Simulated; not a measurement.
# GaSb (F-43m): optical mode 1, doublet against strain, fitted and tested on a withheld row

The database entry behind the starting cell differs from later determinations by our own check (about 0.4 % long), so it need not match the best structure at ambient conditions.

System: GaSb (F-43m), 1 Ga and 1 Sb in the cell. From the study “GaSb (F-43m) under biaxial strain in the (111) plane”.

Method: DFT r2SCAN, scalar-relativistic, plane waves, PAW; PAW set soft_1. Settings shared by all rows: cutoff 500 eV, Gaussian occupations, smearing width 0.02 eV. These are harmonic frequencies at zero temperature: anharmonic shifts, linewidths and thermal expansion are left out. Spin-orbit coupling is left out, which can matter for the heavy elements here. The PAW files were made for PBE; the program adapts parts of them to the functional of the run, but their partial waves stay those of PBE, an approximation that was not tested in this session. Only the zone centre was solved, so an instability at another wavevector cannot show here. The k mesh is shifted off Γ, so the gap on the mesh misses a band edge that lies there. The shift also lowers the symmetry that the program can use, which splits degenerate modes slightly; labels are left out.

Optical modes are counted from below at rest and tracked from member to member by their patterns, and modes that stay within 0.3 cm⁻¹ of each other stand once; labels, where given, are those at rest; the edges not held and the atoms are relaxed in each cell; all runs use 12×12×12 k points and Gaussian smearing of 0.02 eV.

Results; the value marked ? is withheld:

| strain (%) | optical mode 1, doublet (cm⁻¹) |
| --- | --- |
| -4 | 242.29 |
| -3 | 237.84 |
| -2 | 233.08 |
| -1 | 228.01 |
| 0 | 222.66 |
| 1 | 217.07 |
| 2 | 211.26 |
| 3 | 205.29 |
| 4 | ? |

**Question.** What optical mode 1, doublet should the row at strain = 4 % hold? Fit a suitable law to the other rows.

**Law.** A mode that keeps its pattern shifts smoothly with strain, linearly at first; a cubic holds the slope and its change. In symbols, ω = c0 + c1 x + c2 x² + c3 x³, x in %, with optical mode 1, doublet in cm⁻¹.

**Fit.** Least squares on 8 rows gives c0 = 222.658, c1 = -5.4731, c2 = -0.12116 and c3 = 0.005101.

| strain (%) | computed | fit | computed − fit |
| --- | --- | --- | --- |
| -4 | 242.29 | 242.285 | 0.005 |
| -3 | 237.84 | 237.849 | -0.009 |
| -2 | 233.08 | 233.079 | 0.001 |
| -1 | 228.01 | 228.005 | 0.005 |
| 0 | 222.66 | 222.658 | 0.002 |
| 1 | 217.07 | 217.069 | 0.001 |
| 2 | 211.26 | 211.268 | -0.008 |
| 3 | 205.29 | 205.286 | 0.004 |

At zero strain the mode shifts by -5.47 cm⁻¹, or -2.46 %, for each percent of strain.

**Prediction.** At strain = 4 % the law predicts 199.154 cm⁻¹. The computed value is 199.15 cm⁻¹, within one unit of its last digit of the prediction. The row lies beyond the fitted rows, so this is an extrapolation. The miss is of the size of the rounding of the printed values.

Measured cost of this study's runs, whether or not they are used above (r2SCAN, GaSb, 2 atoms, cutoff 500 eV), all on 4 threads of AMD EPYC 9B45 (Zen 5), shared host:

| run | k-mesh | runs | wall time |
| --- | --- | --- | --- |
| cell relaxation | 10×10×10 | 1 | 4 s |
| cell relaxation | 12×12×12 | 9 | 10 to 23 s each |
| DFPT phonons | 12×12×12 | 9 | 40 to 52 s each |

[Hosts, paths, dates, database ids (printed as entryN), source tags and the programs' standing remarks are cut or masked in the printed files.]
